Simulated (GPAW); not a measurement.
## CsPbBr3: what the settings do to the optical spectrum

How far do the settings move the optical read-outs of CsPbBr3?

Method: DFT, PBE, plane-wave PAW (GPAW data sets), scalar-relativistic, RPA, optical limit, in GPAW 26.7.0.

### 1. The starting structure

It takes space group Pm-3m (No. 221, cubic). The conventional cell has a = 5.870 Å, b = 5.870 Å, c = 5.870 Å, α = 90.00°, β = 90.00°, γ = 90.00°. Pb has 6 Br at 2.94 Å nearest. Nearest to Cs lie 12 Br at 4.15 Å. Nearest to Br lie 2 Pb at 2.94 Å and 4 Cs at 4.15 Å. Farther neighbours and most contacts between anions are not listed.

Coordinates:

```cif
data_structure
_symmetry_space_group_name_H-M 'Pm-3m'
_symmetry_Int_Tables_number 221
_cell_length_a 5.8700
_cell_length_b 5.8700
_cell_length_c 5.8700
_cell_angle_alpha 90.000
_cell_angle_beta 90.000
_cell_angle_gamma 90.000
_cell_volume 202.26
loop_
_atom_site_label
_atom_site_type_symbol
_atom_site_symmetry_multiplicity
_atom_site_Wyckoff_symbol
_atom_site_fract_x
_atom_site_fract_y
_atom_site_fract_z
_atom_site_occupancy
Pb1 Pb 1 b 0.50000 0.50000 0.50000 1
Cs1 Cs 1 a 0.00000 0.00000 0.00000 1
Br1 Br 3 c 0.50000 0.50000 0.00000 1
```

### 2. Ground state

The self-consistent density comes first; it also tells whether there is a gap, which decides the occupations and the need for a Drude term.

This step: DFT, PBE, plane-wave PAW (GPAW data sets), scalar-relativistic, ground state (GPAW 26.7.0).

Input file gs.py:

```python
from ase import Atoms
from ase.dft.bandgap import bandgap
from gpaw import GPAW, PW, FermiDirac

atoms = Atoms(['Pb', 'Cs', 'Br', 'Br', 'Br'],
              cell=[[5.870000000000, 0.000000000000, 0.000000000000],
                    [0.000000000000, 5.870000000000, 0.000000000000],
                    [0.000000000000, 0.000000000000, 5.870000000000]],
              scaled_positions=[[0.500000000000, 0.500000000000, 0.500000000000],
                                [0.000000000000, 0.000000000000, 0.000000000000],
                                [0.500000000000, 0.500000000000, 0.000000000000],
                                [0.500000000000, 0.000000000000, 0.500000000000],
                                [0.000000000000, 0.500000000000, 0.500000000000]],
              pbc=[True, True, True])
atoms.calc = GPAW(mode=PW(500), xc='PBE', kpts={'size': (4, 4, 4), 'gamma': True},
                  occupations=FermiDirac(0.05), maxiter=150, txt='gs.txt')
print('energy (eV)', atoms.get_potential_energy())
print('Fermi level (eV)', atoms.calc.get_fermi_level())
print('valence electrons', atoms.calc.get_number_of_electrons())
print('gap (eV)', bandgap(atoms.calc, output=None)[0])
print('direct gap (eV)', bandgap(atoms.calc, direct=True, output=None)[0])
atoms.calc.write('gs.gpw')
```

Launch:

```
> OMP_NUM_THREADS=1 python gs.py
```

Numbers of over 12 decimals in the logs are rounded to 6 here.

Log:

```text
__  _  _
 | _ |_)|_||  |
 |__||  | ||/\| - 26.7.0

Versions:
  Python: 3.12.14
  ASE:    3.29.0
  Numpy:  2.5.5
  Scipy:  1.18.1
  Libxc:  7.0.0

Input parameters:
  mode=PW(ecut=500.0),
  kpts=MonkhorstPack(size=(4, 4, 4), gamma=True),
  maxiter=150,
  occupations=Occupations(name='fermi-dirac', width=0.05, fixmagmom=False),
  xc=XC(name='PBE')

Diagonalizing LCAO Hamiltonian
Converting LCAO to pw mode
[...]
|         14 |        -1.711 |     2.000 |
|         15 |        -1.711 |     2.000 |
[...]
|         24 |         8.643 |     0.000 |
|         25 |         8.643 |     0.000 |

Gap: 1.466 eV
Transition (v -> c):
  (s=0, k=9, n=21, [0.50, 0.50, 0.50]) -> (s=0, k=9, n=22, [0.50, 0.50, 0.50])
No difference between direct/indirect transitions

--- standard output ---
energy (eV) -15.939175
Fermi level (eV) 3.400608
valence electrons 44.0
gap (eV) 1.466113
direct gap (eV) 1.466113
[key lines of the parts left out:]
Converged in 9 steps
Free energy:     -15.939175
dipole moment: (-56.347309, -56.347309, -56.347309)  # |e|*Ang
```

It took 17 s on 1 thread of Arm Neoverse V2, shared host; peak memory 0.21 GiB.

Read-outs, printed or worked out from the files:

```
energy                 : -15.94 eV
Fermi energy           : 3.401 eV
gap on the k-mesh      : 1.466 eV
direct gap on the mesh : 1.466 eV
electrons              : 44
```

There is a gap, 1.47 eV on this mesh (points off the mesh can give less), so no carriers' term is needed.

### 3. Bands for the response

At the fixed density, many empty bands are solved on the mesh of the response, since the spectrum sums over them.

This step: DFT, PBE, plane-wave PAW (GPAW data sets), scalar-relativistic, bands at fixed density (GPAW 26.7.0).

Input file nscf.py:

```python
from ase.dft.bandgap import bandgap
from gpaw import GPAW, FermiDirac

calc = GPAW('gs.gpw').fixed_density(kpts={'size': (6, 6, 6), 'gamma': True}, nbands=92, convergence={'bands': 86},
                                    occupations=FermiDirac(0.001), txt='nscf.txt')
print('gap (eV)', bandgap(calc, output=None)[0])
print('direct gap (eV)', bandgap(calc, direct=True, output=None)[0])
print('top band over the Fermi level (eV)', min(calc.get_eigenvalues(kpt=k)[85] for k in range(len(calc.get_ibz_k_points()))) - calc.get_fermi_level())
calc.write('full.gpw', mode='all')
```

Launch:

```
> OMP_NUM_THREADS=1 python nscf.py
```

Log:

```text
Diagonalizing LCAO Hamiltonian
Converting LCAO to pw mode
convergence criteria:
- Maximum integral of absolute [eigenst]ate change: 4e-08 eV^2 / valence electron
maximum number of iterations: 150

SCF iterations
|iter     |      energy | eigst |  dens |
|iter:   1||             | +3.65 |       |
|iter:   2||             | +2.42 |       |
|iter:   3||             | +1.52 |       |
[...]
[... 26 further cycles ...]
[...]
|iter:  44||             | -7.26 |       |
|iter:  45||             | -7.36 |       |
|iter:  46||             | -7.42c|       |
SCF steps: 46
  __  _  _
 | _ |_)|_||  |
 |__||  | ||/\| - 26.7.0

Versions:
  Python: 3.12.14
  ASE:    3.29.0
  Numpy:  2.5.5
  Scipy:  1.18.1
  Libxc:  7.0.0

Input parameters:
  mode=PW(ecut=500.0),
  convergence={'bands': 86},
  gpts=array([32, 32, 32]),
  kpts=MonkhorstPack(size=(6, 6, 6), gamma=True),
  maxiter=150,
  nbands=92,
  occupations=Occupations(name='fermi-dirac', width=0.001, fixmagmom=False),
  parallel={},
  xc=XC(name='PBE')

--- standard output ---
gap (eV) 1.466113
direct gap (eV) 1.466113
top band over the Fermi level (eV) 22.713342
```

It took 6.5 min on 1 thread; peak memory 0.39 GiB.

### 4. Dielectric function, RPA

Local fields let the induced charge screen the field inside the cell, which as a rule lowers ε, most along directions where the density is uneven.

This step: DFT, PBE, plane-wave PAW (GPAW data sets), scalar-relativistic, RPA, optical limit (GPAW 26.7.0).

Input file df.py:

```python
from gpaw.response.df import DielectricFunction

df = DielectricFunction('full.gpw', frequencies={'type': 'nonlinear', 'domega0': 0.03, 'omega2': 8},
                        ecut=60,
                        eta=0.15,
                        nbands=86,
                        txt='df.txt')
for direction in ['x']:
    df.get_dielectric_function(xc='RPA', direction=direction, filename=f'df_{direction}.csv')
```

Launch:

```
> OMP_NUM_THREADS=1 python df.py
```

Log:

```text
Using integrator: PointIntegrator
NonLinearFrequencyDescriptor(from 0.000 to 47.611 eV, 459 points)
Nonperiodic BCs:  [False False False]
Using integrator: PointIntegrator
NonLinearFrequencyDescriptor(from 0.000 to 47.611 eV, 459 points)
Nonperiodic BCs:  [False False False]

Calculating chi0 body with:
    Ground state adapter containing:
    Number of spins: 1
    Number of kpoints: 216
    Number of irreducible kpoints: 20
    Number of completely occupied states: 22
    Number of partially occupied states: 22

    Linear response parametrization:
    q_c: [0.0, 0.0, 0.0]
[...]
Calculating chi0 optical extensions with:
    Ground state adapter containing:
    Number of spins: 1
    Number of kpoints: 216
    Number of irreducible kpoints: 20
    Number of completely occupied states: 22
    Number of partially occupied states: 22

    Linear response parametrization:
    Number of frequency points: 459
    Planewave cutoff: 60.0
    Number of bands: 86
    Number of planewaves: 203
    Broadening (eta): 0.15
Integrating chi0 head and wings.

Symmetries of q_c:
    Direct symmetries (Uq -> q): 48
    Indirect symmetries (TUq -> q): 0
In total 48 allowed symmetries.

20 groups of equivalent kpoints. 90.740741% reduction.

Integral kind: spectral function wings
```

The job ended after 36 s (1 thread; peak memory 1.1 GiB).

Numbers from this step:

```
electronic dielectric constant ε∞, mean over x, y and z (by symmetry where fewer were run) : 4.899
main peak of Im epsilon, first axis                                                        : 3.114 eV
```

The Im ε, E ∥ x has structure finer than the step of the table below, so its rows give means over 1 eV, whole bins alone (the curve runs from 0 to 21.9 eV). Peaks (eV: height): 2.0: 2.75, 2.6: 4.66, 3.1: 5.12, 3.8: 4.40, 6.2: 2.35, 7.4: 2.54, 10.2: 2.10.

Values under the direct gap are tails of Lorentzian lines. Im ε, E ∥ x against photon energy; means over each step:

```
photon energy (eV)  Im ε, E ∥ x
                 1        0.349
                 2         1.82
                 3         3.95
                 4         3.68
                 5         2.85
                 6         2.03
                 7         2.03
                 8         1.87
                 9         1.33
                10         1.71
                11         1.37
                12         1.17
                13         1.07
                14         1.19
                15         1.21
                16        0.910
                17        0.844
                18        0.685
                19        0.544
                20        0.579
                21        0.590
```

### 5. ALDA kernel

ALDA on top of RPA lets exchange and correlation respond too.

This step: DFT, PBE, plane-wave PAW (GPAW data sets), scalar-relativistic, linear-response TDDFT with the ALDA kernel, optical limit (GPAW 26.7.0).

Changes to df.py since step 4:

```diff
@@ -8,2 +8,2 @@
 for direction in ['x']:
-    df.get_dielectric_function(xc='RPA', direction=direction, filename=f'df_{direction}.csv')
+    df.get_dielectric_function(xc='ALDA', direction=direction, filename=f'df_{direction}.csv')
```

Launch:

```
> OMP_NUM_THREADS=1 python df.py
```

Log:

```text
Using integrator: PointIntegrator
NonLinearFrequencyDescriptor(from 0.000 to 47.611 eV, 459 points)
Nonperiodic BCs:  [False False False]
Using integrator: PointIntegrator
NonLinearFrequencyDescriptor(from 0.000 to 47.611 eV, 459 points)
Nonperiodic BCs:  [False False False]

Calculating chi0 body with:
    Ground state adapter containing:
    Number of spins: 1
    Number of kpoints: 216
    Number of irreducible kpoints: 20
    Number of completely occupied states: 22
    Number of partially occupied states: 22

    Linear response parametrization:
    q_c: [0.0, 0.0, 0.0]
[...]
Calculating chi0 optical extensions with:
    Ground state adapter containing:
    Number of spins: 1
    Number of kpoints: 216
    Number of irreducible kpoints: 20
    Number of completely occupied states: 22
    Number of partially occupied states: 22

    Linear response parametrization:
    Number of frequency points: 459
    Planewave cutoff: 60.0
    Number of bands: 86
    Number of planewaves: 203
    Broadening (eta): 0.15
Integrating chi0 head and wings.

Symmetries of q_c:
    Direct symmetries (Uq -> q): 48
    Indirect symmetries (TUq -> q): 0
In total 48 allowed symmetries.

20 groups of equivalent kpoints. 90.740741% reduction.

Integral kind: spectral function wings
```

Wall time 53 s (1 thread); peak memory 2.8 GiB.

Numbers from this step:

| Quantity | Value |
| --- | --- |
| electronic dielectric constant ε∞, mean over x, y and z (by symmetry where fewer were run) | 5.148 |
| main peak of Im epsilon, first axis | 3.108 eV |

The Im ε has structure finer than the step of the table below, so its rows give means over 1 eV, whole bins alone (the curve runs from 0 to 21.9 eV). Peaks (eV: height): base run 2.0: 2.75, 2.6: 4.66, 3.1: 5.12, 3.8: 4.40, 6.2: 2.35, 7.4: 2.54, 10.2: 2.10; ALDA kernel 2.0: 2.92, 2.6: 4.97, 3.1: 5.45, 3.8: 4.69, 6.2: 2.64, 7.3: 2.91, 10.1: 2.36.

The runs together. Table of Im ε by photon energy; means over each step:

```csv
photon energy (eV),base run,ALDA kernel
1,0.349,0.367
2,1.82,1.95
3,3.95,4.19
4,3.68,3.90
5,2.85,2.98
6,2.03,2.21
7,2.03,2.37
8,1.87,1.95
9,1.33,1.39
10,1.71,1.91
11,1.37,1.45
12,1.17,1.32
13,1.07,1.28
14,1.19,1.37
15,1.21,1.30
16,0.910,0.940
17,0.844,0.830
18,0.685,0.643
19,0.544,0.544
20,0.579,0.598
21,0.590,0.624
```

ε∞ goes from 4.90 to 5.15 and the main peak stays at 3.11 eV, at about the same cost with the bands' step included (this step alone took 53 s, against 36 s).

### 6. Summary of results

| Item | Value |
| --- | --- |
| electronic dielectric constant ε∞, mean over x, y and z (by symmetry where fewer were run) (RPA) | 4.90 |
| main peak of Im epsilon, first axis | 3.11 eV |

What this shows: ε∞ moves in “ALDA kernel” (+5 %). On the mesh the gap is 1.47 eV and the least direct gap 1.47 eV. In the base spectrum excitons and phonon-assisted transitions are missing; PBE gaps are as a rule too small, which pulls the onset down and ε∞ up, while the missing spin-orbit coupling works the other way with such heavy atoms. Spin-orbit coupling is left out although heavy atoms are present. The sum runs over mesh points, so small or evenly spaced maxima can still be ripples of the mesh.

[Machine, clock and banner lines and Python warnings are left out of the logs.]

[Logs are printed without paths, hosts, clocks, repeated set-up lines and the standing remarks that a program may print on its own settings, such as how far it seeks lower states.]

[Hosts, paths, dates, database ids (printed as entryN), source tags and the programs' standing remarks are cut or masked in the printed files.]
